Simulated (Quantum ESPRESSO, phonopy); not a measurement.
# Zone-centre optical mode of zincblende CdS: Grüneisen parameter and frequency at 1.05 V₀ from a power law and a soft-mode law

## Problem

Cadmium sulphide is most often measured in its wurtzite form. This problem concerns the zincblende polymorph, with one Cd and one S atom in the primitive cell. Its zone-centre optical mode shifts with volume, and a known shift lets a Raman line serve as a gauge of hydrostatic strain. A calculation of thermal properties needs the same shift, often at volumes where no phonon run has been made.

The frequency ω has been computed at five volumes V between 0.97 V₀ and 1.03 V₀. At V₀ the static pressure obtained from the stress is 0.03 GPa, close to zero. The stress carries an error from the finite plane-wave basis, and total energies are not used here to locate the minimum. The 0.03 GPa therefore does not measure how near V₀ lies to the true equilibrium volume at this level of theory. The starting structure was taken from the Crystallography Open Database. The frequencies are harmonic and belong to a static lattice. The macroscopic electric field is left out, so the mode is the transverse one, threefold degenerate.

| quantity | symbol | value | unit | origin |
| --- | --- | --- | --- | --- |
| withheld volume over V₀ | v^* | 1.05 | – | setting of the series |
| frequency at V₀ | ω_0 | 232.80 | cm⁻¹ | computed [1] |
| frequency at 0.97 V₀ (first fitted row) | ω_a | 245.82 | cm⁻¹ | computed [1] |
| frequency at 1.03 V₀ (last fitted row) | ω_b | 220.64 | cm⁻¹ | computed [1] |

[1] Computed: Quantum ESPRESSO runs, post-processed by phonopy 4.10.0, DFT PBE+D3(BJ), scalar-relativistic, plane waves, GBRV ultrasoft pseudopotentials.

The two remaining frequencies are 239.14 cm⁻¹ at 0.985 V₀ and 226.59 cm⁻¹ at 1.015 V₀. The static pressures at these two volumes are 0.97 and −0.82 GPa. All the pressures come from the stress, computed on a denser k mesh than the phonons.

(a) Find the Grüneisen parameter γ from a power law fitted to the five rows, and predict the frequency at 1.05 V₀.

(b) Do the same with the rival law, in which ω² is linear in volume.

(c) Find the pressure coefficient of the mode at V₀.

(d) Decide which law predicts the withheld volume better, and why.

## Two laws for one slope

The mode Grüneisen parameter is defined by

γ = −d ln ω/d ln V

If γ is constant, integration gives the power law

ω = ω₀(V/V₀)^(−γ)

With X = 100 ln(V/V₀) and Y = 100 ln(ω/ω₀), this is a straight line of slope −γ.

The rival law starts from ω² as a force constant over a mass. Suppose that the force constant is a short-range term falling linearly with volume, less a long-range term that hardly changes. This gives Cochran's form,

ω² = ω₀²[1 − 2γ₀(V/V₀ − 1)]

which vanishes at V/V₀ = 1 + 1/(2γ₀). Writing v = V/V₀ and differentiating,

γ(v) = γ₀v/[1 − 2γ₀(v − 1)]

so that at V₀

dγ/d ln V = γ₀(1 + 2γ₀)

The power law has zero here. The two laws can therefore share a slope at V₀ and still part company in their curvature.

## The power law fitted and extended

In the table, u and w are X and Y less their means.

Fitted rows; u = X less its mean, w = Y less its mean; the sums of the last two columns are S_xx and S_xy (computed: Quantum ESPRESSO runs, post-processed by phonopy 4.10.0, DFT PBE+D3(BJ), scalar-relativistic, plane waves, GBRV ultrasoft pseudopotentials):

| V/V₀ | ω (cm⁻¹) | P (GPa) | X | Y | u | w | u² | u·w |
| --- | --- | --- | --- | --- | --- | --- | --- | --- |
| 0.97 | 245.82 | 1.98 | −3.046 | 5.442 | −3.0236 | 5.4300 | 9.142 | −16.418 |
| 0.985 | 239.14 | 0.97 | −1.511 | 2.687 | −1.4886 | 2.6750 | 2.216 | −3.982 |
| 1 | 232.80 | 0.03 | 0.000 | 0.000 | 0.0224 | −0.0120 | 0.001 | 0.000 |
| 1.015 | 226.59 | −0.82 | 1.489 | −2.704 | 1.5114 | −2.7160 | 2.284 | −4.105 |
| 1.03 | 220.64 | −1.61 | 2.956 | −5.365 | 2.9784 | −5.3770 | 8.871 | −16.015 |
| sum |  |  | −0.112 | 0.060 |  |  | 22.514 | −40.520 |
| mean |  |  | −0.0224 | 0.0120 |  |  |  |  |

The least-squares slope and intercept are

−γ = S_xy/S_xx = (−40.520)/22.514 = −1.800

a = Ȳ − (−γ)X̄ = 0.0120 − (−1.800) × (−0.0224) = −0.0283

The Grüneisen parameter of the power law is thus γ = 1.80. Subtracting the line from each Y leaves the residuals r.

Residuals of the line, Y less (intercept + slope × X) (arithmetic):

| X | Y | line | residual |
| --- | --- | --- | --- |
| −3.046 | 5.442 | 5.4545 | −0.0125 |
| −1.511 | 2.687 | 2.6915 | −0.0045 |
| 0.000 | 0.000 | −0.0283 | 0.0283 |
| 1.489 | −2.704 | −2.7085 | 0.0045 |
| 2.956 | −5.365 | −5.3491 | −0.0159 |

Squaring the five residuals, adding them, dividing by n − 2 = 3 and taking the root gives the scatter s = 0.020. As Y is a hundred times a logarithm, this is in per cent of the frequency.

At the withheld volume

X* = 100 ln 1.05 = 4.879

a − γX* = −0.0283 − 8.782 = −8.810

ω*_pow = 232.80 × exp(−8.810/100) = 213.17 cm⁻¹

If the line were the true law and the scatter random, the standard error of this prediction would be

σ_pred = s√[1 + 1/n + (X* − X̄)²/S_xx]

With X* − X̄ = 4.901, whose square is 24.02, the last term is 24.02/22.514 = 1.067, and

σ_pred = 0.020 × √(1 + 1/5 + 1.067) = 0.030 %

## The soft-mode law

The line in ω² is drawn through the first and last fitted rows. Its slope in V/V₀ is

c = (220.64² − 245.82²)/(1.03 − 0.97) = −11750/0.06 = −1.958×10⁵ cm⁻²

Continued to 1.05 V₀, it gives

ω*_soft = √[220.64² + (−1.958×10⁵) × 0.02] = √(220.64² − 3916) = 211.58 cm⁻¹

It would reach zero at

v_c = 1.03 + 220.64²/(1.958×10⁵) = 1.28

This far extrapolation predicts no instability; it only measures how fast the force constant falls. Through γ₀ = 1/[2(v_c − 1)] it gives γ₀ ≈ 1.8, the same as the power law to two figures.

## The shift under pressure

With B₀ = −dP/d ln V, taken between 0.985 V₀ and 1.015 V₀,

B₀ = −(−0.82 − 0.97)/ln(1.015/0.985) = 59.7 GPa

dω/dP = γω₀/B₀ = 1.80 × 232.80/59.7 = 7.02 cm⁻¹/GPa

A basis error that shifts both pressures equally cancels in B₀, but one that varies with volume does not. The coefficient also combines a γ and a B₀ obtained on different k meshes.

## The withheld volume

The reference is a full phonon calculation at 1.05 V₀ at the same PBE+D3(BJ) level. It tests the volume laws, not the functional.

| quantity | model | reference value | unit | model less reference |
| --- | --- | --- | --- | --- |
| frequency at 1.05 V₀, power law | 213.17 | 212.75 (a) | cm⁻¹ | +0.42 (+0.2 %) |
| the same, soft-mode law | 211.58 | 212.75 (a) | cm⁻¹ | −1.2 (−0.5 %) |

(a) Full calculation of the withheld volume, by Quantum ESPRESSO runs, post-processed by phonopy 4.10.0, DFT PBE+D3(BJ), scalar-relativistic, plane waves, GBRV ultrasoft pseudopotentials.

The power law predicts the withheld volume better. It is too high by 0.42 cm⁻¹, while the soft-mode law is too low by 1.2 cm⁻¹.

The fitted rows already speak against the soft-mode law. If ω² fell linearly, ω would drop by more in each successive equal step of volume. The computed drop is 13.02 cm⁻¹ from 0.97 V₀ to V₀, but only 12.16 cm⁻¹ from V₀ to 1.03 V₀. A possible reason, which these runs do not test, is that short-range forces weaken ever more slowly as the atoms move apart, rather than linearly.

The power law's miss is small, yet about seven times its standard error, which allows for scatter but not for a wrong form of law. The residuals hint at the missing curvature: both end rows lie below the line and the middle row above it, as they would if γ grew with volume.

The size of this effect can be estimated. With rows numbered k = −2 to 2, a parabola leaves residuals proportional to k² − 2. The withheld row lies near k = 3.3, where the departure is about four times that at the middle or the ends. Residuals of roughly 0.02 % thus grow to somewhat under 0.1 %, less than half of the miss. The rest may come from curvature that increases on expansion or from small numerical errors in the frequencies; these rows do not separate the two.

## Where the result applies

The value γ = 1.80 describes this transverse optical mode near V₀. It should not stand for the whole crystal in an estimate of thermal expansion, since the full phonon calculation gives the low-frequency modes of this crystal a negative γ on average. The pressure coefficient ends with the zincblende phase, because CdS changes to a rock-salt structure under moderate compression.

## The limiting input

For the extrapolated frequency the limiting input is γ beyond the last fitted row. From the power law,

δω/ω ≈ −0.05 δγ

An average γ larger by about 0.04 between V₀ and 1.05 V₀ would remove the whole miss. An error that multiplies all the frequencies by the same factor leaves γ unchanged.

For the pressure coefficient the limiting input is B₀, which enters inversely. An error of about 10 %, common for semilocal functionals in semiconductors, changes dω/dP by about 0.7 cm⁻¹/GPa. This allows for the functional only; errors from the finite basis and from the k meshes come on top and are not estimated here.

Measured cost of this study's runs, whether or not they are used above (Quantum ESPRESSO's pw.x, PBE+D3(BJ), CdS, 2 atoms, k-mesh 8×8×8, cutoff 40 Ry), all on 8 MPI ranks of Intel Xeon at 2.70GHz, shared host:

| run | runs | wall time |
| --- | --- | --- |
| cell relaxation | 1 | 16 s |
| SCF | 6 | 4.4 to 7.1 s each |

[This study's Quantum ESPRESSO runs used version 7.5.]
